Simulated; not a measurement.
## Moving the knobs of a GW run on Bi2Te2Se (R-3m)

Aim: change settings of a G0W0 run on Bi2Te2Se (R-3m) and see what moves.

Method: G0W0 on r2SCAN, plane waves, PAW.

## Step 1: The starting structure

The structure is trigonal, space group R-3m (No. 166). The conventional cell has a = 4.307 Å, b = 4.307 Å, c = 29.995 Å, α = 90.00°, β = 90.00°, γ = 120.00°. Nearest to Bi lie 3 Te at 3.04 Å and 3 Se at 3.08 Å. Nearest to Te lie 3 Bi at 3.04 Å. Se has 6 Bi at 3.08 Å nearest. Farther neighbours and most contacts between anions are not listed.

Geometry: measured lattice cell, ions relaxed with r2SCAN; the structure entry is the Materials Project's. The runs that relaxed it are not among those shown. Spin-orbit coupling is left out unless a step names it. The default PAW set here is soft_2. Its files were made with PBE.

## Step 2: The base run: 4×4×4 mesh, 156 empty bands, screening to 57 eV

G0W0 replaces the xc potential by the self-energy, built once from these orbitals. Only a window of levels is corrected, while the sums run over the empty bands that the input names.

File input.yaml:

```yaml
crystal:
  lattice:
    - [2.15335, 1.243237, 9.998467]
    - [-2.15335, 1.243237, 9.998467]
    - [0.0, -2.486474, 9.998467]
  atoms:
    - { symbol: Bi, position: [0.6058320132, 0.6058320132, 0.6058320132] }
    - { symbol: Bi, position: [0.3941679868, 0.3941679868, 0.3941679868] }
    - { symbol: Te, position: [0.2144078156, 0.2144078156, 0.2144078156] }
    - { symbol: Te, position: [0.7855921844, 0.7855921844, 0.7855921844] }
    - { symbol: Se, position: [0.0, 0.0, 0.0] }
kpoints:
  mp_grid: { grid: [4, 4, 4] }
hamiltonian:
  xc: r2scan
scf:
  occupations: { method: fixed }
gw:
  n_empty_bands: 156
  ecut_chi: 57
  qp_bands: [v2, c2]
  qp_kpoints: band_edges
  screening: { model: contour_deformation }
```

The run is started by

```bash
dft run input.yaml --threads 3 --pin off --max-ram 92160MiB --backend cuda --events-out ev --progress --plain --runs-dir out --devices 1 --max-vram 13GiB  # rebuilt from the run's record
```

Numbers of over 12 decimals in the logs are rounded to 6 here.

The log of the run:

```text
GPUs: using 1 of 1 available (devices: 1).
Engine: dft, x86_64-unknown-linux-gnu
Pseudopotentials: kind: paw
Pseudopotential: Bi, paw, valence charge 15, recommended cutoff 500 eV (meta_gga), Bi.paw
Pseudopotential: Te, paw, valence charge 16, recommended cutoff 500 eV (meta_gga), Te.paw
Pseudopotential: Se, paw, valence charge 16, recommended cutoff 500 eV (meta_gga), Se.paw
Functional definition: r2SCAN
  parameter k0 = 0.174
  parameter k1 = 0.065
  parameter a1 = 4.9479
  exchange = r2scan_x(k0 = k0, k1 = k1, a1 = a1)
  correlation = r2scan_c
device memory: the entry about to start is reckoned to put 4.5 GiB on a device that reports 40.8 GiB free (of which the cap on the GPU budget leaves the run 13.0 GiB)
GPU FFT provider: cuFFT
GPU libraries: cuBLAS 13.8.2, cuFFT 12.4.0, cuSOLVER 12.3.4
Crystal: 5 atoms, lattice volume = 160.603 Å³
Basis set: ecut = 500 eV, 4087 PW (Γ), exchange–correlation on 320×320×320 points (64 copies of the dense FFT grid, shifted against one another)
Bands: 47, of which v1, the nominal top of the filled ones, is band 39 counted from 1 (38 counted from 0)
Symmetry: 12 space group operations
Space group: R-3m (ITA 166), of the structure as read, at distance tolerance 5.4e-5 Å
k-points: 13 of 64
Non-local potential: Bi, projectors of the file, l = 0: 2, l = 1: 2, l = 2: 2, l = 3: 2
Non-local potential: Te, projectors of the file, l = 0: 2, l = 1: 2, l = 2: 2, l = 3: 2
Non-local potential: Se, projectors of the file, l = 0: 2, l = 1: 2, l = 2: 3, l = 3: 1
PAW form: soft (Blöchl's): semilocal exchange-correlation on the pseudo side does not see the compensation charge
PAW frozen core: Bi, regenerated for the run's functional (the file was generated under x = pbe(κ = 0.804, μ = 0.219515), c = pbe(β = 0.066725))
PAW frozen core: Te, regenerated for the run's functional (the file was generated under x = pbe(κ = 0.804, μ = 0.219515), c = pbe(β = 0.066725))
PAW frozen core: Se, regenerated for the run's functional (the file was generated under x = pbe(κ = 0.804, μ = 0.219515), c = pbe(β = 0.066725))
PAW one-centre angular grid: Bi, 590 points (default); XC on 160 Gauss nodes
PAW one-centre angular grid: Te, 590 points (default); XC on 160 Gauss nodes
PAW one-centre angular grid: Se, 590 points (default); XC on 160 Gauss nodes
Initial density: superposition of atomic densities (neutral atoms: chi_scale 0, normalization atom), corrected by the library's trained network
Initial wavefunctions: pseudopotential atomic-orbital guess
GPU buffer pool allocated for 512000 grid points (all kernels)
GPU transforms: local potential: pruned to the plane-wave sphere, on 75×75×75; band sums: pruned to the plane-wave sphere, on 80×80×80
Functional: x = r2scan, c = r2scan; τ floored in thin density (d = 2e-4 eV/Å³)
[...]
--- Band table (eV; the first three rows and the last of 13) ---
  k-point 0: bands = [... 35 lower, 7.4552, 7.9951, 7.9951, 9.0562, 9.4080, 10.0919, 10.0919, 11.2292, ... 4 higher]
  k-point 1: bands = [... 35 lower, 7.0907, 7.8216, 7.9565, 8.4017, 10.2213, 10.9849, 11.1756, 11.7870, ... 4 higher]
  k-point 2: bands = [... 35 lower, 6.2115, 6.7667, 7.8397, 8.4107, 10.0003, 10.6982, 12.1469, 12.2841, ... 4 higher]
  k-point 12: bands = [... 35 lower, 7.6566, 7.7320, 7.7320, 8.4636, 9.9502, 10.4382, 10.4382, 11.0935, ... 4 higher]
--- G₀W₀: contour deformation, 8 samples at zero and on the imaginary axis and 1 off it, 64 q-points, 156 empty bands' worth ---
  eigenvalues of the whole cell's RPA ε∞ on this k-mesh (on a slab, of 1 + 4πα/V) = 24.4811, 24.4811, 32.2600; static W/v taken at q = 0 is 0.044739
  bands read: the sum over 195 bands ends inside a degenerate multiplet in 2 slots, whose members it reads at an even weight; the widest, k=0: bands 195 to 196 (counted from 1) at 1/2 each
  gw.qp_kpoints: band_edges: 6 of 13 stored k-points solved, in 1 pass; an edge of the gap read off the rows below is read off those points alone
    valence top: of the k-points left out ik 12 came nearest to being solved in a further pass, in band 39 (counted from 1, as in the quasiparticle table): it holds the edge there only if its correction is more favourable than any solved in that band by at least 0.582 eV; those differ by 0.057 eV
    conduction bottom: of the k-points left out ik 12 came nearest to being solved in a further pass, in band 40 (counted from 1, as in the quasiparticle table): it holds the edge there only if its correction is more favourable than any solved in that band by at least 0.542 eV; those differ by 0.101 eV
  `?` marks the rows in doubt; gw_qp.tsv's column doubts and the gw_qp event give each row's grounds
    ik  band        ε_KS         Σx   Σc(E_QP)       V_xc       Z   E_QP_lin       E_QP  E_QP is
     0    38      7.9951   -15.8505     1.5760   -14.4162  0.7556     8.1365     8.1369  root
     0    39      9.0562   -15.0736     0.5454   -14.7309  0.7726     9.2589     9.2590  root
     0    40      9.4080    -9.8323    -2.5886   -12.6326  0.7890     9.6198     9.6198  root
     0    41     10.0919    -9.9265    -2.7261   -13.0424  0.7770    10.4366    10.4817  root ?
     2    38      7.8397   -16.1005     1.7196   -14.5422  0.7526     8.0005     8.0009  root
     2    39      8.4107   -15.4337     1.0665   -14.5394  0.7668     8.5828     8.5829  root
     2    40     10.0003    -9.5354    -2.8186   -12.6007  0.7869    10.2475    10.2469  root
     2    41     10.6982    -9.8222    -2.8565   -13.0706  0.7753    11.0456    11.0901  root
     4    38      7.9367   -15.4779     1.3180   -14.3209  0.7553     8.0972     8.0977  root
[...]
4    40     10.8304    -9.9207    -2.9491   -13.1829  0.7731    11.1499    11.1435  root ?
[...]
7    41     10.2425   -10.0110    -2.7835   -13.1878  0.7724    10.5948    10.6358  root ?
     8    38      7.9807   -16.0960     1.6579   -14.6114  0.7545     8.1535     8.1539  root
     8    39      8.7176   -15.6849     0.9949   -14.9031  0.7688     8.9304     8.9306  root
     8    40      9.9646    -9.8113    -2.8001   -12.8793  0.7850    10.2335    10.2325  root
     8    41     10.6731   -10.0594    -2.8845   -13.3516  0.7728    11.0460    11.0808  root
[key lines of the parts left out:]
SCF converged after 7 iterations
Free energy (F): -44291.542996 eV
Fermi energy:    9.056196 eV
```

Wall time 32 s (1 × NVIDIA H100 80GB HBM3 (shared by 6 runs) with 3 threads of AMD EPYC 7R13 (Zen 3), shared host); peak memory 2.7 GiB.

Numbers from this step:

```
bands summed                                 : 195
RPA ε∞ on this mesh (eigenvalues)            : 24.48, 24.48, 32.26
plane waves in the screening matrix          : 169
q-points in the mesh                         : 64
G0W0 gap on the mesh                         : 0.3608 eV
k of the valence top                         : 0, 0, 0
k of the conduction bottom                   : 0, 0, 0
starting gap on the mesh                     : 0.3518 eV
Z at the valence top                         : 0.7726
Z at the conduction bottom                   : 0.7890
least direct G0W0 gap on the computed points : 0.3608 eV
```

The gap on the mesh goes from 0.35 eV to 0.36 eV, a correction of +0.01 eV. Between the two edge states, bare exchange in place of the xc potential would open the gap by 3.14 eV, and correlation takes back 3.13 eV.

## Step 3: Variant: fewer bands

Changes to input.yaml since step 2:

```diff
@@ -18,4 +18,4 @@
 gw:
-  n_empty_bands: 156
-  ecut_chi: 57
+  n_empty_bands: 72
+  ecut_chi: 100
   qp_bands: [v2, c2]
```

The log of the run:

```text
GPUs: using 1 of 1 available (devices: 1).
[...]
GPU FFT provider: cuFFT
GPU libraries: cuBLAS 13.8.2, cuFFT 12.4.0, cuSOLVER 12.3.4
Crystal: 5 atoms, lattice volume = 160.603 Å³
Basis set: ecut = 500 eV, 4087 PW (Γ), exchange–correlation on 320×320×320 points (64 copies of the dense FFT grid, shifted against one another)
Bands: 47, of which v1, the nominal top of the filled ones, is band 39 counted from 1 (38 counted from 0)
[... 1 set-up line as in the run before ...]
[...]
k-points: 13 of 64
[...]
GPU buffer pool allocated for 512000 grid points (all kernels)
[...]
SCF iter   1: F=—  HF=-44291.528452 eV  |F-HF|=—  |Δ(HF+E_count)|=         —  Δρ=3.79e-3  dr2=3.50e-2  dr2_τ=8.09e-3  ethr=1.77e-3  ⟨swp⟩=4.9  Hψ=2123  notcnv=0  defer=68
[...]
SCF iter   7: F=-44291.542996 eV  HF=-44291.542996 eV  |F-HF|=4.76e-8  |Δ(HF+E_count)|=   5.60e-7  Δρ=6.32e-6  dr2=9.20e-8  dr2_τ=4.22e-9  ethr=1.28e-10  ⟨swp⟩=10.4  Hψ=3267  notcnv=0
SCF 1 converged in 7 iterations: F = -44291.542996 eV  dr2 = 9.20e-8
[...]
NSCF: frozen V_eff on 13 k-points
[...]
G₀W₀ screening: q 1/13
[... further progress lines ...]
[...]
SCF converged after 7 iterations
Free energy (F): -44291.542996 eV
[...]
Internal energy: -44291.542996 eV  (E = F + TS)
E sigma→0 (E₀):  -44291.542996 eV
Fermi energy:    9.056196 eV
[...]
--- Band table (eV; the first three rows and the last of 13) ---
  k-point 0: bands = [... 35 lower, 7.4552, 7.9951, 7.9951, 9.0562, 9.4080, 10.0919, 10.0919, 11.2292, ... 4 higher]
  k-point 1: bands = [... 35 lower, 7.0907, 7.8216, 7.9565, 8.4017, 10.2213, 10.9849, 11.1756, 11.7870, ... 4 higher]
  k-point 2: bands = [... 35 lower, 6.2115, 6.7667, 7.8397, 8.4107, 10.0003, 10.6982, 12.1469, 12.2841, ... 4 higher]
  k-point 12: bands = [... 35 lower, 7.6566, 7.7320, 7.7320, 8.4636, 9.9502, 10.4382, 10.4382, 11.0935, ... 4 higher]
[...]
0    38      7.9951   -15.8505     1.8144   -14.4162  0.7544     8.3733     8.3753  root
     0    39      9.0562   -15.0736     0.8034   -14.7309  0.7716     9.5165     9.5170  root
     0    40      9.4080    -9.8323    -2.3251   -12.6326  0.7892     9.8817     9.8832  root
     0    41     10.0919    -9.9265    -2.5180   -13.0424  0.7773    10.7104    10.6898  root
     2    38      7.8397   -16.1005     1.9633   -14.5422  0.7514     8.2424     8.2446  root
     2    39      8.4107   -15.4337     1.3212   -14.5394  0.7653     8.8360     8.8375  root
     2    40     10.0003    -9.5354    -2.5583   -12.6007  0.7870    10.5126    10.5073  root
     2    41     10.6982    -9.8222    -2.6470   -13.0706  0.7757    11.3194    11.2996  root
[...]
8    38      7.9807   -16.0960     1.9031   -14.6114  0.7530     8.3969     8.3992  root
     8    39      8.7176   -15.6849     1.2552   -14.9031  0.7675     9.1895     9.1910  root
     8    40      9.9646    -9.8113    -2.5428   -12.8793  0.7853    10.4984    10.4899  root
     8    41     10.6731   -10.0594    -2.6663   -13.3516  0.7731    11.3229    11.2990  root
```

Wall time 26 s (1 × NVIDIA H100 80GB HBM3 (shared by 6 runs) with 3 threads); peak memory 2.8 GiB; 48 s of CPU time.

Against the base:

```
              setting  base  variant
          empty bands   156       72
screening cutoff (eV)    57      100
```

```
                                    quantity  variant   base
                    starting gap on the mesh    0.352  0.352
                        G0W0 gap on the mesh    0.366  0.361
least direct G0W0 gap on the computed points    0.366  0.361
                        Z at the valence top    0.772  0.773
                  Z at the conduction bottom    0.789  0.789
```

## Step 4: What came out

| Quantity | Value |
| --- | --- |
| base | 0.36 eV, 32 s |
| fewer bands | 0.37 eV, 26 s |

Fewer bands: the gap moves by +0.01 eV; such settings are too crude to quote. The variant differs from the base in empty bands and screening cutoff together, so the change can't be laid to one of them. All runs here use a coarse mesh and modest cutoffs; they test settings and are not final values. The RPA ε∞ on this mesh reaches over 25; with a narrow direct gap a coarse mesh can overstate it, and the correction is then too small. The many-body steps are scalar-relativistic: spin-orbit coupling is not in them.

[Paths, hosts, dates, memory and timing lines, banners, echoed tables and standing remarks are left out of the program output.]

[Logs are printed without paths, hosts, clocks, repeated set-up lines and the standing remarks that a program may print on its own settings, such as how far it seeks lower states.]

[Runs of the session that timed out or met a known fault of the program may be left out.]

[Cells called generated may have been cut or substituted from an entry of the Crystallography Open Database or the Materials Project.]

[Hosts, paths, dates, database ids (printed as entryN), source tags and the programs' standing remarks are cut or masked in the printed files.]
